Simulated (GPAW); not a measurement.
## A GW chain in GPAW: HgS (P3_221)

How does a plane-wave GW calculation on HgS (P3_221) run from the first input to the gap?

Main program and level: GPAW 26.7.0; PBE and many-body steps on it, plane waves.

Most raw output is cut from this account.

## Step 1: The starting structure

Symmetry: P3_221, No. 154, trigonal system. The conventional cell has a = 4.431 Å, b = 4.431 Å, c = 9.746 Å, α = 90.00°, β = 90.00°, γ = 120.00°. Hg has 2 S at 2.39 Å nearest. S has 2 Hg at 2.39 Å nearest. Farther neighbours and most contacts between anions are not listed.

The cell and positions are those that the Materials Project relaxed with its own functionals (PBE, PBE+U or r2SCAN), kept fixed. Spin-orbit coupling is left out unless a step names it.

## Step 2: Ground state

This step: GPAW 26.7.0; DFT, PBE, plane waves, PAW.

The ground-state density comes first.

The input, run.py:

```python
import json
import numpy as np
from gpaw.mpi import world
from ase import Atoms
from gpaw import GPAW, PW, FermiDirac

atoms = Atoms(['Hg', 'Hg', 'Hg', 'S', 'S', 'S'],
    cell=[[4.4307081365, 0.0000000000, 0.0000000000],
      [-2.2153540683, 3.8371058030, 0.0000000000],
      [0.0000000000, 0.0000000000, 9.7455910000]],
    scaled_positions=[[0.2415500000, 0.0000000000, 0.6666666667],
      [0.7584500000, 0.7584500000, 0.0000000000],
      [0.0000000000, 0.2415500000, 0.3333333333],
      [0.5434880000, 0.0000000000, 0.1666666667],
      [0.4565120000, 0.4565120000, 0.5000000000],
      [0.0000000000, 0.5434880000, 0.8333333333]],
    pbc=(True, True, True))
calc = GPAW(mode=PW(450),
    xc='PBE',
    kpts={'size': (6, 6, 4), 'gamma': True},
    occupations=FermiDirac(0.001),
    nbands=-9,
    convergence={'density': 1e-6, 'bands': -3},
    maxiter=100,
    txt='gs.txt')
atoms.calc = calc
res = {'energy': atoms.get_potential_energy()}
kpts = calc.get_ibz_k_points()
res['kpts'] = kpts
res['eigenvalues'] = [calc.get_eigenvalues(kpt=k) for k in range(len(kpts))]
res['n_electrons'] = calc.get_number_of_electrons()
calc.write('gs.gpw')

if world.rank == 0:
    with open('result.json', 'w') as f:
        json.dump(res, f, default=lambda x: x.tolist())
```

Started as:

```console
mpirun -n 4 gpaw python run.py
```

The job ended after 57 s (4 MPI ranks of Arm Neoverse V1, shared host; peak memory 0.94 GiB; 3.8 min of CPU time).

Numbers from this step:

```yaml
total_energy: -15.98 eV
gap: 1.697 eV
k_of_the_valence_top: 0, 0, 0.25
k_of_the_conduction_bottom: 0, 0, 0
least_direct_gap: 1.723 eV
```

The gap is indirect, with the least direct gap 0.03 eV higher.

## Step 3: Bands along the symmetry lines

Levels along a band path, at the cheap level, show where the edges lie and whether the meshes to come will hold them.

The input, run.py:

```python
import json
import numpy as np
from gpaw.mpi import world
from gpaw import GPAW

path = [[0.000000, 0.000000, 0.000000],
    [0.062500, 0.000000, 0.000000],
    [0.125000, 0.000000, 0.000000],
    [0.187500, 0.000000, 0.000000],
    [0.250000, 0.000000, 0.000000],
    [0.312500, 0.000000, 0.000000],
    [0.375000, 0.000000, 0.000000],
    [0.437500, 0.000000, 0.000000],
    [0.500000, 0.000000, 0.000000],
    [0.479167, 0.041667, 0.000000],
    [0.458333, 0.083333, 0.000000],
    [0.437500, 0.125000, 0.000000],
    [0.416667, 0.166667, 0.000000],
    [0.395833, 0.208333, 0.000000],
    [0.375000, 0.250000, 0.000000],
    [0.354167, 0.291667, 0.000000],
    [0.333333, 0.333333, 0.000000],
    [0.291667, 0.291667, 0.000000],
    [0.250000, 0.250000, 0.000000],
    [0.208333, 0.208333, 0.000000],
    [0.166667, 0.166667, 0.000000],
    [0.125000, 0.125000, 0.000000],
    [0.083333, 0.083333, 0.000000],
    [0.041667, 0.041667, 0.000000],
    [0.000000, 0.000000, 0.000000],
    [0.000000, 0.000000, 0.062500],
    [0.000000, 0.000000, 0.125000],
    [0.000000, 0.000000, 0.187500],
    [0.000000, 0.000000, 0.250000],
    [0.000000, 0.000000, 0.312500],
    [0.000000, 0.000000, 0.375000],
    [0.000000, 0.000000, 0.437500],
    [0.000000, 0.000000, 0.500000],
    [0.062500, 0.000000, 0.500000],
    [0.125000, 0.000000, 0.500000],
    [0.187500, 0.000000, 0.500000],
    [0.250000, 0.000000, 0.500000],
    [0.312500, 0.000000, 0.500000],
    [0.375000, 0.000000, 0.500000],
    [0.437500, 0.000000, 0.500000],
    [0.500000, 0.000000, 0.500000],
    [0.479167, 0.041667, 0.500000],
    [0.458333, 0.083333, 0.500000],
    [0.437500, 0.125000, 0.500000],
    [0.416667, 0.166667, 0.500000],
    [0.395833, 0.208333, 0.500000],
    [0.375000, 0.250000, 0.500000],
    [0.354167, 0.291667, 0.500000],
    [0.333333, 0.333333, 0.500000],
    [0.291667, 0.291667, 0.500000],
    [0.250000, 0.250000, 0.500000],
    [0.208333, 0.208333, 0.500000],
    [0.166667, 0.166667, 0.500000],
    [0.125000, 0.125000, 0.500000],
    [0.083333, 0.083333, 0.500000],
    [0.041667, 0.041667, 0.500000],
    [0.000000, 0.000000, 0.500000],
    [0.500000, 0.000000, 0.500000],
    [0.500000, 0.000000, 0.437500],
    [0.500000, 0.000000, 0.375000],
    [0.500000, 0.000000, 0.312500],
    [0.500000, 0.000000, 0.250000],
    [0.500000, 0.000000, 0.187500],
    [0.500000, 0.000000, 0.125000],
    [0.500000, 0.000000, 0.062500],
    [0.500000, -0.000000, 0.000000],
    [0.333333, 0.333333, 0.500000],
    [0.333333, 0.333333, 0.437500],
    [0.333333, 0.333333, 0.375000],
    [0.333333, 0.333333, 0.312500],
    [0.333333, 0.333333, 0.250000],
    [0.333333, 0.333333, 0.187500],
    [0.333333, 0.333333, 0.125000],
    [0.333333, 0.333333, 0.062500],
    [0.333333, 0.333333, 0.000000]]
calc = GPAW('gs.gpw').fixed_density(kpts=path,
    symmetry='off',
    nbands=46,
    convergence={'bands': 42},
    txt='bands.txt')
res = {}
kpts = calc.get_ibz_k_points()
res['kpts'] = kpts
res['eigenvalues'] = [calc.get_eigenvalues(kpt=k) for k in range(len(kpts))]
res['n_electrons'] = calc.get_number_of_electrons()

if world.rank == 0:
    with open('result.json', 'w') as f:
        json.dump(res, f, default=lambda x: x.tolist())
```

Started as:

```console
mpirun -n 4 gpaw python run.py
```

Run time: 70 s. Hardware: 4 MPI ranks; peak memory 1.1 GiB; 4.6 min of CPU time.

Numbers from this step:

```yaml
gap: 1.696 eV
k_of_the_valence_top: 0, 0, 0.3125
k_of_the_conduction_bottom: 0, 0, 0
least_direct_gap: 1.723 eV
```

The gap is 1.696 eV, −0.001 eV from the run before at this level.

The electronic bands at the labelled points (eV, zero at the top of the highest filled band):

```
    point  band 33  band 34  band 35  band 36  band 37  band 38  band 39  band 40
        Γ    -1.21    -0.12    -0.03    -0.03     1.70     3.45     3.45     4.73
  halfway    -1.27    -0.77    -0.39    -0.16     2.49     3.32     3.86     4.02
        M    -1.56    -0.75    -0.53    -0.40     2.30     3.20     3.34     3.55
  halfway    -1.57    -0.76    -0.65    -0.58     2.53     3.12     3.54     4.18
        K    -2.13    -0.80    -0.58    -0.58     2.90     3.04     3.04     5.23
  halfway    -1.34    -0.74    -0.74    -0.18     2.75     3.25     3.74     4.49
        Γ    -1.21    -0.12    -0.03    -0.03     1.70     3.45     3.45     4.73
  halfway    -1.17    -0.08    -0.06     0.00     1.93     3.11     3.33     4.60
        A    -1.13    -0.08    -0.02    -0.02     2.49     2.49     3.21     4.63
  halfway    -1.24    -0.62    -0.43    -0.20     2.68     2.96     3.79     4.11
        L    -1.45    -1.36    -0.45    -0.44     2.40     3.10     3.32     4.07
  halfway    -1.68    -1.34    -0.78    -0.43     2.74     3.11     3.82     4.05
        H    -1.73    -1.31    -1.31    -0.50     3.11     3.49     3.49     4.89
  halfway    -1.30    -0.66    -0.54    -0.33     2.75     3.01     3.78     4.58
        A    -1.13    -0.08    -0.02    -0.02     2.49     2.49     3.21     4.63
jump to L    -1.45    -1.36    -0.45    -0.44     2.40     3.10     3.32     4.07
  halfway    -1.53    -1.02    -0.52    -0.41     2.52     2.79     3.49     3.83
        M    -1.56    -0.75    -0.53    -0.40     2.30     3.20     3.34     3.55
jump to H    -1.73    -1.31    -1.31    -0.50     3.11     3.49     3.49     4.89
  halfway    -1.89    -1.01    -1.01    -0.45     3.01     3.15     3.34     5.07
        K    -2.13    -0.80    -0.58    -0.58     2.90     3.04     3.04     5.23
```

## Step 4: Empty states on the mesh, 3×3×2 mesh, 386 bands

The sums over transitions need many empty states on a uniform mesh; this step solves for them.

The input, run.py:

```python
import json
import numpy as np
from gpaw.mpi import world
from gpaw import GPAW

calc = GPAW('gs.gpw').fixed_density(kpts={'size': (3, 3, 2), 'gamma': True},
    parallel={'domain': 1, 'band': 1},
    txt='nscf.txt')
calc.diagonalize_full_hamiltonian(nbands=386)
calc.write('full.gpw', mode='all')
res = {}
kpts = calc.get_ibz_k_points()
res['kpts'] = kpts
res['eigenvalues'] = [calc.get_eigenvalues(kpt=k) for k in range(len(kpts))]
res['n_electrons'] = calc.get_number_of_electrons()

if world.rank == 0:
    with open('result.json', 'w') as f:
        json.dump(res, f, default=lambda x: x.tolist())
```

Started as:

```console
mpirun -n 4 gpaw python run.py
```

The job ended after 98 s (4 MPI ranks; peak memory 4.9 GiB; 6.6 min of CPU time).

Numbers from this step:

| Item | Value |
| --- | --- |
| gap | 1.712 eV |
| k of the valence top | 0, 0, 0.5 |
| k of the conduction bottom | 0, 0, 0 |
| least direct gap | 1.723 eV |
| k points computed | 8 |
| lowest point of the top converged band, above the valence top | 88.3864 eV |

On this mesh the gap is 1.712 eV.

## Step 5: Screening and self-energy, 3×3×2 mesh, 174 bands, screening to 60 eV

Now the one-shot GW correction: screening in the RPA, then the self-energy of the levels asked for.

This step: G0W0 on PBE, plane waves, PAW.

The input, run.py:

```python
import json
import numpy as np
from gpaw.mpi import world
from gpaw.response.g0w0 import G0W0

gw = G0W0('full.gpw',
    filename='gw',
    kpts=[0, 1],
    bands=(34, 38),
    ecut=60,
    nbands=174,
    integrate_gamma='WS',
    ppa=True)
gw.calculate()
res = {mode: {k: v for k, v in r.items() if k != 'sigma_eskwn'}
       for mode, r in gw.all_results.items()}

if world.rank == 0:
    with open('result.json', 'w') as f:
        json.dump(res, f, default=lambda x: x.tolist())
```

Started as:

```console
mpirun -n 4 gpaw python run.py
```

Wall time 75 s (4 MPI ranks); peak memory 1.8 GiB.

This step gave:

```yaml
g0w0_gap_on_the_points_computed: 2.753 eV
least_direct_g0w0_gap_on_the_computed_points: 2.757 eV
z_at_the_valence_top: 0.7772
z_at_the_conduction_bottom: 0.8006
starting_gap_on_the_mesh: 1.712 eV
k_of_the_valence_top: 0, 0, 0.5
k_of_the_conduction_bottom: 0, 0, 0
```

The gap on the mesh goes from 1.71 eV to 2.75 eV, a correction of +1.04 eV.

Limits: finite bands, cutoff and mesh; no spin-orbit coupling; coarse k mesh. v1 is the top filled band, c1 the lowest empty one. Levels before and after the correction, in eV, zero at the valence-band top of each column:

```
           conduction bottom  valence top
Kohn-Sham               1.71         0.00
     G0W0               2.75         0.00
```

```
                     level  energy (eV)
Kohn-Sham          Γ v2-v1       -0.011
Kohn-Sham             Γ c1        1.712
Kohn-Sham             Γ c2        3.468
Kohn-Sham  (0 0 0.5) v2-v1        0.000
Kohn-Sham  (0 0 0.5) c1-c2        2.507
     G0W0          Γ v2-v1       -0.005
     G0W0             Γ c1        2.753
     G0W0             Γ c2        4.415
     G0W0  (0 0 0.5) v2-v1        0.000
     G0W0  (0 0 0.5) c1-c2        3.654
```

## Step 6: Where the time went

Times are wall times on 4 MPI ranks of Arm Neoverse V1, shared host, good to a factor of about two.

```
                          step  time  share  memory (GiB)
                  ground state  57 s   19 %          0.94
bands along the symmetry lines  70 s   23 %           1.1
      empty states on the mesh  98 s   33 %           4.9
     screening and self-energy  75 s   25 %           1.8
```

## Step 7: What came out

- PBE gap: 1.70 eV, indirect (only 27 meV under the direct gap)
- G0W0 gap on the mesh: 2.75 eV
- GW settings: 3×3×2 mesh, 174 bands, screening to 60 eV, Godby-Needs plasmon pole
- known limits: not at the basis limit; no spin-orbit coupling; coarse k mesh

**Reading.** G0W0 moves the gap on the mesh from 1.71 eV to 2.75 eV (+1.04 eV), with Z of 0.78 and 0.80 at the edges. Only 2 of the mesh's irreducible points were corrected, so a valley elsewhere could overtake. Bands and cutoff are finite, so the gap is not at the basis limit. The miss can reach some tenths of an eV and take either sign; the mesh is an error of its own. These stock PAW sets were not made for GW. In the G0W0 run levels were corrected at 2 k points alone, so a gap called «on the mesh» is the least over those, and an edge elsewhere would be missed. The 3×3×2 mesh is coarse for this cell, which bears on the long-range parts of exchange and screening. The many-body steps are scalar-relativistic: spin-orbit coupling is not in them.

[Paths, hosts, dates, memory and timing lines, banners, echoed tables and standing remarks are left out of the program output.]

[Logs are printed without paths, hosts, clocks, repeated set-up lines and the standing remarks that a program may print on its own settings, such as how far it seeks lower states.]

[Runs of the session that timed out or met a known fault of the program may be left out.]

[Hosts, paths, dates, database ids (printed as entryN), source tags and the programs' standing remarks are cut or masked in the printed files.]
